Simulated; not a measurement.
# The antisite Si_Ca in CaMg3Si4O12 (C2) at charge +2

How does the lattice of CaMg3Si4O12 (C2) respond to Si_Ca at charge +2, and which states lie at the filling edge? The model is a cell of 80 host atoms with 1 Ca taken out and 1 Si put in.

Method: plane-wave PAW DFT, PBEsol and r2SCAN; relaxation and single points of a defect supercell at fixed charge in a uniform background.

Most raw output is cut from this account.

## Step 1: The structure

The cell holds 80 atoms: 3 Ca, 17 Si, 12 Mg and 48 O. Cell: a = 10.321 Å, b = 9.607 Å, c = 13.176 Å, α = 51.0°, β = 61.9°, γ = 82.7°. It derives from CaMg3Si4O12 (space group C2). Nearest the centre at fractional (0.401, 0.099, 0.901): Si2 at 0.00 Å, O61 at 2.27 Å, O60 at 2.27 Å, O34 at 2.35 Å, O38 at 2.35 Å, O65 at 2.53 Å, O72 at 2.53 Å, O80 at 2.65 Å. The cell carries charge +2.

The host's dielectric constants go in as inputs: principal values (2.94, 2.96, 3.04) for the electrons alone, principal values (7.02, 8.02, 8.51) with the ions, from a response run on this crystal (DFPT, PBEsol) at that run's own cell.

The cell's shortest repeat is 9.6 Å.

Spin is on, and the cell's moment is fixed at 2 μB.

## Step 2: Geometry, PBEsol

Each atom starts 0.05 Å or so off its site in a random direction: a symmetric start keeps its symmetry, and would miss off-centre moves and Jahn–Teller distortions. Forces are taken at one point at (¼, ¼, ¼). The cell holds 2 electrons fewer than the neutral one, with a uniform background that keeps it neutral on the whole. The moment is locked at 2 μB to get this spin state; other moments, where tried, are runs of their own.

A first try with fixed occupations did not converge (80 cycles in all, 2.2 min). This run has a Fermi–Dirac width of 0.01 eV.

qp2_M2.relax_smeared/input.yaml reads:

```yaml
crystal:
  lattice:
    - [-1.56522574, 8.88673613, 5.01060885]
    - [8.16220748, 0.0, 5.06687067]
    - [9.72743322, 8.88673613, 0.05626182]
  atoms:
    - { symbol: Ca, position: [0.40057932, 0.09942068, 0.40057932] }
    - { symbol: Si, position: [0.40057932, 0.09942068, 0.90057932] }
    - { symbol: Ca, position: [0.90057932, 0.59942068, 0.40057932] }
    - { symbol: Ca, position: [0.90057932, 0.59942068, 0.90057932] }
    - { symbol: Mg, position: [0.20434025, 0.29565975, 0.20434025] }
    - { symbol: Mg, position: [0.20434025, 0.29565975, 0.70434025] }
    - { symbol: Mg, position: [0.70434025, 0.79565975, 0.20434025] }
    - { symbol: Mg, position: [0.70434025, 0.79565975, 0.70434025] }
    - { symbol: Mg, position: [0.04814516, 0.95185484, 0.04814516] }
    - { symbol: Mg, position: [0.04814516, 0.95185484, 0.54814516] }
    - { symbol: Mg, position: [0.54814516, 0.45185484, 0.04814516] }
    - { symbol: Mg, position: [0.54814516, 0.45185484, 0.54814516] }
    - { symbol: Mg, position: [0.37229638, 0.62770362, 0.37229638] }
    - { symbol: Mg, position: [0.37229638, 0.62770362, 0.87229638] }
    - { symbol: Mg, position: [0.87229638, 0.12770362, 0.37229638] }
    - { symbol: Mg, position: [0.87229638, 0.12770362, 0.87229638] }
    - { symbol: Si, position: [0.14703778, 0.34875196, 0.44414835] }
    - { symbol: Si, position: [0.14703778, 0.34875196, 0.94414835] }
    - { symbol: Si, position: [0.64703778, 0.84875196, 0.44414835] }
    - { symbol: Si, position: [0.64703778, 0.84875196, 0.94414835] }
    - { symbol: Si, position: [0.44414835, 0.06006191, 0.14703778] }
    - { symbol: Si, position: [0.44414835, 0.06006191, 0.64703778] }
    - { symbol: Si, position: [0.94414835, 0.56006191, 0.14703778] }
    - { symbol: Si, position: [0.94414835, 0.56006191, 0.64703778] }
    - { symbol: Si, position: [0.10340743, 0.90791398, 0.30247224] }
    - { symbol: Si, position: [0.10340743, 0.90791398, 0.80247224] }
    - { symbol: Si, position: [0.60340743, 0.40791398, 0.30247224] }
    - { symbol: Si, position: [0.60340743, 0.40791398, 0.80247224] }
    - { symbol: Si, position: [0.30247224, 0.68620635, 0.10340743] }
    - { symbol: Si, position: [0.30247224, 0.68620635, 0.60340743] }
    - { symbol: Si, position: [0.80247224, 0.18620635, 0.10340743] }
    - { symbol: Si, position: [0.80247224, 0.18620635, 0.60340743] }
    - { symbol: O, position: [0.18391684, 0.2127018, 0.4063647] }
    - { symbol: O, position: [0.18391684, 0.2127018, 0.9063647] }
    - { symbol: O, position: [0.68391684, 0.7127018, 0.4063647] }
    - { symbol: O, position: [0.68391684, 0.7127018, 0.9063647] }
    - { symbol: O, position: [0.4063647, 0.19701666, 0.18391684] }
    - { symbol: O, position: [0.4063647, 0.19701666, 0.68391684] }
    - { symbol: O, position: [0.9063647, 0.69701666, 0.18391684] }
    - { symbol: O, position: [0.9063647, 0.69701666, 0.68391684] }
    - { symbol: O, position: [0.06554872, 0.04019463, 0.3446763] }
    - { symbol: O, position: [0.06554872, 0.04019463, 0.8446763] }
    - { symbol: O, position: [0.56554872, 0.54019463, 0.3446763] }
    - { symbol: O, position: [0.56554872, 0.54019463, 0.8446763] }
    - { symbol: O, position: [0.3446763, 0.54958035, 0.06554872] }
    - { symbol: O, position: [0.3446763, 0.54958035, 0.56554872] }
    - { symbol: O, position: [0.8446763, 0.04958035, 0.06554872] }
    - { symbol: O, position: [0.8446763, 0.04958035, 0.56554872] }
    - { symbol: O, position: [0.23958827, 0.37304052, 0.00408905] }
    - { symbol: O, position: [0.23958827, 0.37304052, 0.50408905] }
    - { symbol: O, position: [0.73958827, 0.87304052, 0.00408905] }
    - { symbol: O, position: [0.73958827, 0.87304052, 0.50408905] }
    - { symbol: O, position: [0.00408905, 0.38328216, 0.23958827] }
    - { symbol: O, position: [0.00408905, 0.38328216, 0.73958827] }
    - { symbol: O, position: [0.50408905, 0.88328216, 0.23958827] }
    - { symbol: O, position: [0.50408905, 0.88328216, 0.73958827] }
    - { symbol: O, position: [0.01344268, 0.90595329, 0.23249688] }
    - { symbol: O, position: [0.01344268, 0.90595329, 0.73249688] }
    - { symbol: O, position: [0.51344268, 0.40595329, 0.23249688] }
    - { symbol: O, position: [0.51344268, 0.40595329, 0.73249688] }
    - { symbol: O, position: [0.23249688, 0.84810715, 0.01344268] }
    - { symbol: O, position: [0.23249688, 0.84810715, 0.51344268] }
    - { symbol: O, position: [0.73249688, 0.34810715, 0.01344268] }
    - { symbol: O, position: [0.73249688, 0.34810715, 0.51344268] }
    - { symbol: O, position: [0.45978569, 0.79368823, 0.05974129] }
    - { symbol: O, position: [0.45978569, 0.79368823, 0.55974129] }
    - { symbol: O, position: [0.95978569, 0.29368823, 0.05974129] }
    - { symbol: O, position: [0.95978569, 0.29368823, 0.55974129] }
    - { symbol: O, position: [0.05974129, 0.68678478, 0.45978569] }
    - { symbol: O, position: [0.05974129, 0.68678478, 0.95978569] }
    - { symbol: O, position: [0.55974129, 0.18678478, 0.45978569] }
    - { symbol: O, position: [0.55974129, 0.18678478, 0.95978569] }
    - { symbol: O, position: [0.28693546, 0.96796815, 0.1809872] }
    - { symbol: O, position: [0.28693546, 0.96796815, 0.6809872] }
    - { symbol: O, position: [0.78693546, 0.46796815, 0.1809872] }
    - { symbol: O, position: [0.78693546, 0.46796815, 0.6809872] }
    - { symbol: O, position: [0.1809872, 0.56410919, 0.28693546] }
    - { symbol: O, position: [0.1809872, 0.56410919, 0.78693546] }
    - { symbol: O, position: [0.6809872, 0.06410919, 0.28693546] }
    - { symbol: O, position: [0.6809872, 0.06410919, 0.78693546] }
  host:
    repeats: [1, 1, 1]
    atoms:
      - { symbol: Ca, position: [0.40057932, 0.09942068, 0.40057932] }
      - { symbol: Ca, position: [0.40057932, 0.09942068, 0.90057932] }
      # ... 78 more atoms of the perfect host
total_charge: 2
basis:
  ecutwfc: 420
  xc_grid: 2
hamiltonian:
  xc: pbesol
kpoints:
  mp_grid: { grid: [1, 1, 1], shift: [0.25, 0.25, 0.25] }
magnetization:
  spin_polarized: true
  initial_magnetization: 2
  spin_locking: { lock_magnetization: hard }
scf:
  occupations: { method: fermi_dirac, width: 0.01 }
  max_iter: 80
output:
  forces: true
  charged_corrections:
    epsilon: [[2.95, 0.0, 0.03], [0.0, 2.96, 0.0], [0.03, 0.0, 3.03]]
    static_epsilon: [[8.32, 0.0, -0.49], [0.0, 8.02, 0.0], [-0.49, 0.0, 7.21]]
    defect_position: [0.400579, 0.099421, 0.900579]
relax:
  f_tol: 0.02
  max_steps: 80
  random_displacement: { amplitude: 0.05, seed: 9789 }
checkpoint:
  write: "../qp2_M2.relax_smeared.run"
  compress: false
  write_wavefunctions: true
  write_every: 100000
```

On the command line:

```console
$ dft run input.yaml --threads 4 --pin off --max-ram 7536MiB --backend cpu --events-out ev --progress --plain --runs-dir out
```

The job ended after 6.9 min (4 threads of Arm Neoverse V2, shared host; peak memory 3.3 GiB; 27 min of CPU time).

Step by step:

| step | energy less that of the first step (eV) | largest force component (eV/Å) |
| --- | --- | --- |
| 1 | 0.0000 | 3.3222 |
| 2 | -2.4311 | 2.6753 |
| 3 | -4.5244 | 2.3290 |
| 4 | -5.3363 | 0.6934 |
| 5 | -5.5720 | 0.4773 |
| 6 | -5.6050 | 0.9422 |
| 7 | -5.6764 | 0.5050 |
| 8 | -5.7587 | 0.1276 |
| 9 | -5.7679 | 0.0458 |
| 10 | -5.7688 | 0.0269 |
| 11 | -5.7693 | 0.0107 |

The atoms that moved most (Å, from the sites as typed, ahead of the random displacement, the mean shift of all atoms taken out):

| atom | dx | dy | dz | length |
| --- | --- | --- | --- | --- |
| Si2 | 0.000 | -0.592 | 0.000 | 0.592 |
| O61 | 0.102 | 0.033 | 0.375 | 0.390 |
| O60 | -0.100 | 0.031 | -0.375 | 0.390 |
| O73 | 0.007 | 0.312 | -0.168 | 0.355 |
| O80 | -0.004 | 0.308 | 0.163 | 0.348 |
| Mg6 | 0.000 | -0.320 | 0.001 | 0.320 |
| O51 | -0.062 | 0.152 | -0.108 | 0.197 |
| O55 | 0.058 | 0.153 | 0.108 | 0.196 |

The largest force component ends at 0.0107 eV/Å, within the tolerance of 0.02 eV/Å. The energy fell by 5.77 eV, counted from the randomly displaced start.

Neighbours of Si2 at the end:

| atom | distance (Å) |
| --- | --- |
| O38 | 1.754 |
| O34 | 1.755 |
| O60 | 1.836 |
| O61 | 1.837 |
| Mg12 | 2.946 |
| Mg9 | 2.946 |
| Si28 | 3.092 |
| Si29 | 3.094 |
| Si18 | 3.100 |
| Si22 | 3.101 |

Among the atoms that came to bonding distance: O34–Si2 1.75 Å (from 2.35); O38–Si2 1.75 Å (from 2.35).

## Step 3: Single point on the relaxed structure

Defect states can disperse in a cell of this size, so the energy is taken again at a 2×2×2 shifted mesh, on the relaxed structure. This run also reports how far each state near the gap is spread, and the spin density at the nuclei.

The sampling is now a 2×2×2 shifted mesh.

qp2_M2.point/input.yaml reads:

```yaml
crystal:
  checkpoint: "../qp2_M2.relax_smeared.run"
  host: checkpoint
total_charge: 2
basis:
  ecutwfc: 420
  xc_grid: 2
hamiltonian:
  xc: pbesol
kpoints:
  mp_grid: { grid: [2, 2, 2], shift: [0.5, 0.5, 0.5] }
magnetization:
  spin_polarized: true
  initial_magnetization: 2
  spin_locking: { lock_magnetization: hard }
scf:
  occupations: { method: fermi_dirac, width: 0.01 }
  max_iter: 80
output:
  forces: true
  eigenvalues: true
  charged_corrections:
    epsilon: [[2.95, 0.0, 0.03], [0.0, 2.96, 0.0], [0.03, 0.0, 3.03]]
    static_epsilon: [[8.32, 0.0, -0.49], [0.0, 8.02, 0.0], [-0.49, 0.0, 7.21]]
    defect_position: [0.400579, 0.099421, 0.900579]
  eigenstates: { localisation: true }
  populations: true
  efg: {}
checkpoint:
  read: "../qp2_M2.relax_smeared.run"
  write: "../qp2_M2.point.run"
  compress: false
  write_wavefunctions: false
  write_every: 100000
```

Elapsed: 4.3 min, on 4 threads; peak memory 5.7 GiB.

Under PBEsol at a 2×2×2 shifted mesh the largest force component on this structure is 0.07 eV/Å.

States next to the filling edge at the first k-point, on the run's own zero (eigenstates.tsv). The participation number counts the atoms that a state is spread over, of 80; bands count from 0.

| spin | band | energy (eV) | occupation | participation | largest share on | share |
| --- | --- | --- | --- | --- | --- | --- |
| down | 245 | 5.303 | 1.00 | 27.8 | O52 | 0.08 |
| down | 246 | 5.361 | 1.00 | 14.0 | O57 | 0.19 |
| down | 247 | 5.398 | 1.00 | 25.3 | O59 | 0.10 |
| down | 248 | 5.462 | 0.99 | 12.0 | O57 | 0.20 |
| down | 249 | 5.479 | 0.97 | 16.5 | O64 | 0.15 |
| down | 250 | 5.510 | 0.58 | 15.8 | O57 | 0.14 |
| down | 251 | 5.573 | 0.00 | 14.4 | O63 | 0.14 |
| down | 252 | 9.647 | 0.00 | 5.0 | Si2 | 0.42 |
| down | 253 | 11.043 | 0.00 | 49.0 | Si2 | 0.08 |
| down | 254 | 12.052 | 0.00 | 39.8 | Mg14 | 0.09 |
| down | 255 | 12.270 | 0.00 | 26.7 | Mg15 | 0.15 |
| up | 247 | 5.329 | 1.00 | 19.8 | O58 | 0.11 |
| up | 248 | 5.356 | 1.00 | 21.2 | O64 | 0.11 |
| up | 249 | 5.381 | 1.00 | 21.9 | O64 | 0.11 |
| up | 250 | 5.410 | 1.00 | 18.6 | O57 | 0.14 |
| up | 251 | 5.424 | 1.00 | 14.8 | O64 | 0.18 |
| up | 252 | 8.230 | 1.00 | 3.7 | Si2 | 0.48 |
| up | 253 | 10.899 | 0.00 | 63.1 | Mg14 | 0.05 |
| up | 254 | 11.742 | 0.00 | 10.7 | Si2 | 0.27 |
| up | 255 | 12.218 | 0.00 | 34.9 | Mg15 | 0.11 |
| up | 256 | 12.335 | 0.00 | 20.9 | Mg14 | 0.17 |
| up | 257 | 12.537 | 0.00 | 50.9 | Mg16 | 0.07 |

Valence electrons by atom (Löwdin), nearest atoms first, with the excess over far atoms of the same element, which can also hold differences between inequivalent host sites (the log counts sites from 0):

| atom | distance from the centre (Å) | electrons | excess |
| --- | --- | --- | --- |
| Si2 | 0.59 | 2.763 | 0.381 |
| O61 | 1.89 | 6.815 | -0.138 |
| O60 | 1.89 | 6.815 | -0.138 |
| O38 | 2.20 | 6.840 | -0.113 |
| O34 | 2.20 | 6.840 | -0.113 |
| O72 | 2.67 | 6.777 | -0.176 |
| O65 | 2.67 | 6.778 | -0.176 |
| Si29 | 2.85 | 2.341 | -0.042 |

The largest moments in the atoms' spheres: Si2 0.14, O63 0.10, O59 0.09, O61 0.08, O60 0.08, O55 0.06 μB.

Contact couplings A = (2/3) μ0 ge μB gN μN ρs / (2S h), for each element's most abundant magnetic isotope:

| atom | isotope | distance from the centre (Å) | contact spin density (e/Å³) | A (MHz) |
| --- | --- | --- | --- | --- |
| Si2 | 29Si | 0.59 | 12.2 | -803.2 |
| O61 | 17O | 1.89 | 1.08 | -48.6 |
| O60 | 17O | 1.89 | 1.07 | -48.3 |
| O38 | 17O | 2.20 | 0.298 | -13.4 |
| O34 | 17O | 2.20 | 0.297 | -13.4 |
| O80 | 17O | 2.91 | 0.108 | -4.8 |
| O73 | 17O | 2.92 | 0.105 | -4.7 |
| O72 | 17O | 2.67 | 0.0922 | -4.1 |
| O65 | 17O | 2.67 | 0.0902 | -4.1 |
| Si31 | 29Si | 5.63 | -0.0441 | 2.9 |

## Step 4: Single point on the relaxed structure, r2SCAN

r2SCAN on the same structure is run to see how far the result rests on the functional, though not on the errors that semilocal functionals share; the sampling changes too, to one point at (¼, ¼, ¼), so differences hold both changes. This run also reports how far each state near the gap is spread, and the spin density at the nuclei.

The sampling is now one point at (¼, ¼, ¼).

qp2_M2.r2scan/input.yaml, as its differences from qp2_M2.point/input.yaml of step 3:

```diff
@@ -5,8 +5,8 @@
 basis:
-  ecutwfc: 420
+  ecutwfc: 500
   xc_grid: 2
 hamiltonian:
-  xc: pbesol
+  xc: r2scan
 kpoints:
-  mp_grid: { grid: [2, 2, 2], shift: [0.5, 0.5, 0.5] }
+  mp_grid: { grid: [1, 1, 1], shift: [0.25, 0.25, 0.25] }
 magnetization:
@@ -28,5 +28,8 @@
   efg: {}
+  band_densities: [{ bands: [v1, v1] }, { bands: [c1, c1] }]
+  write_density: true
+  write_potential: true
+  volumetric_format: npy
 checkpoint:
-  read: "../qp2_M2.relax_smeared.run"
-  write: "../qp2_M2.point.run"
+  write: "../qp2_M2.r2scan.run"
   compress: false
```

Wall time 2.4 min (4 threads); peak memory 4.1 GiB; 9.5 min of CPU time.

Under r2SCAN at one point at (¼, ¼, ¼) the largest force component on this structure is 0.36 eV/Å, so it isn't at rest in these settings.

Under r2SCAN at one point at (¼, ¼, ¼), the highest filled state is spin up, spread over 3 of 80 atoms, and the lowest empty one, 2.63 eV below it, is spin down, spread over 14 of 80 atoms.

The largest moments in the atoms' spheres: Si2 0.15, O63 0.12, O59 0.11, O61 0.09, O60 0.09, O55 0.07 μB.

Contact couplings A = (2/3) μ0 ge μB gN μN ρs / (2S h), for each element's most abundant magnetic isotope:

| atom | isotope | distance from the centre (Å) | contact spin density (e/Å³) | A (MHz) |
| --- | --- | --- | --- | --- |
| Si2 | 29Si | 0.59 | 12.8 | -840.6 |
| O61 | 17O | 1.89 | 1.17 | -52.6 |
| O60 | 17O | 1.89 | 1.16 | -52.1 |
| O38 | 17O | 2.20 | 0.285 | -12.8 |
| O34 | 17O | 2.20 | 0.279 | -12.6 |

Spin density in the ac plane at fractional y = 0.099, through the centre, with atoms of Ca and Si and Mg and O within 0.45 Å of it.

Ten even steps from '_' (0.00 e/Å³) to '@' (0.31 e/Å³), each cell a mean:
```
________________..--==--::________________________________
__________________::**@@##--..____________________________
____________________..++@@##--..__________________________
______________________..++**==..__________________________
________________________..::::..__________________________
__________________________________________________________
__________________________________________________________
__________________________________________________________
__________________________________________________________
__________________________________________________________
__________________________________________________________
__________________________________________________________
__________________________________________________________
__________________________________________________________
__________________________________________________________
__________________________________________________________
__________________________________________________________
__________________________________________________________
__________________________________________________________
__________________________________________________________
__________________________________________________________
__________________________________________________________
__________________________________________________________
__________________....____________________________________
```
Columns run along a (10.3 Å), rows up along c (13.2 Å). Atoms in or near the plane, at fractional coordinates: Ca at (0.40, 0.40), Si at (0.37, 0.87), Mg at (0.87, 0.37), Mg at (0.85, 0.88), Si at (0.45, 0.15), Si at (0.44, 0.65), O at (0.07, 0.34), O at (0.06, 0.84), O at (0.85, 0.07), O at (0.84, 0.57), O at (0.68, 0.29), O at (0.71, 0.79).

## Step 5: Summary of results

```yaml
charge: +2
total_moment: 2.00 μB, locked in the input
energy_over_the_lowest_state_of_this_charge_uncorrected: 3.53 eV
energy_gained_in_the_first_finished_relaxation_of_this_state_as_set_up: 5.77 eV, from the randomly displaced start
largest_displacement_from_the_ideal_sites_pbesol: 0.59 Å
neighbours_of_si2_pbesol: O 1.75, O 1.75, O 1.84, O 1.84, Mg 2.95, Mg 2.95 Å
move_of_si2_off_its_site: 0.59 Å
states_at_the_filling_edge_pbesol_2x2x2_shifted_mesh: filled in part
highest_filled_state_at_the_first_k_point_r2scan_one_point_at: spin up, spread over 3 of 80 atoms
lowest_empty_state_at_the_first_k_point_r2scan_one_point_at: 2.63 eV below it, spin down, spread over 14 of 80 atoms
```

What this shows: At charge +2 the cell relaxes by 5.77 eV from its start (a figure that depends in part on that start) in its first finished relaxation; after the last one (PBEsol) atoms stand up to 0.59 Å from the ideal sites; at the first k-point (r2SCAN, one point at (¼, ¼, ¼)) the highest filled state is spread over 3 of 80 atoms and the lowest empty one lies 2.63 eV below it. Another run of this charge, with another spin or start, lies 3.53 eV lower under PBEsol at a 2×2×2 shifted mesh, so this is not the ground state. The energy fell by 5.769 eV from the randomly displaced start; against the sites as typed, Si2 ends farthest off, by 0.59 Å, once the mean shift is taken out. Under PBEsol at a 2×2×2 shifted mesh, some levels at the filling edge are filled in part, under a smearing of 0.01 eV. Under PBEsol the spin or a carrier reads as spread out; as far as it is, those hyperfine couplings shrink as the cell grows and aren't those of a centre alone. Under r2SCAN the spin or a carrier reads as spread out; as far as it is, those hyperfine couplings shrink as the cell grows and aren't those of a centre alone. Fixed occupations did not converge here, and a width of 0.01 eV did. Keep in mind (PBEsol results): PBEsol makes the gap too small and tends to spread out bound carriers.

[Logs are printed without paths, hosts, clocks, repeated set-up lines and the standing remarks that a program may print on its own settings, such as how far it seeks lower states.]

[Hosts, paths, dates, database ids (printed as entryN), source tags and the programs' standing remarks are cut or masked in the printed files.]

[A defect's name tells the site on which it was built; relaxed atoms can leave that site.]

[For some hosts the program warned that the k-mesh of the response run may be too coarse for force constants and the static dielectric constant; such warnings are not shown here.]
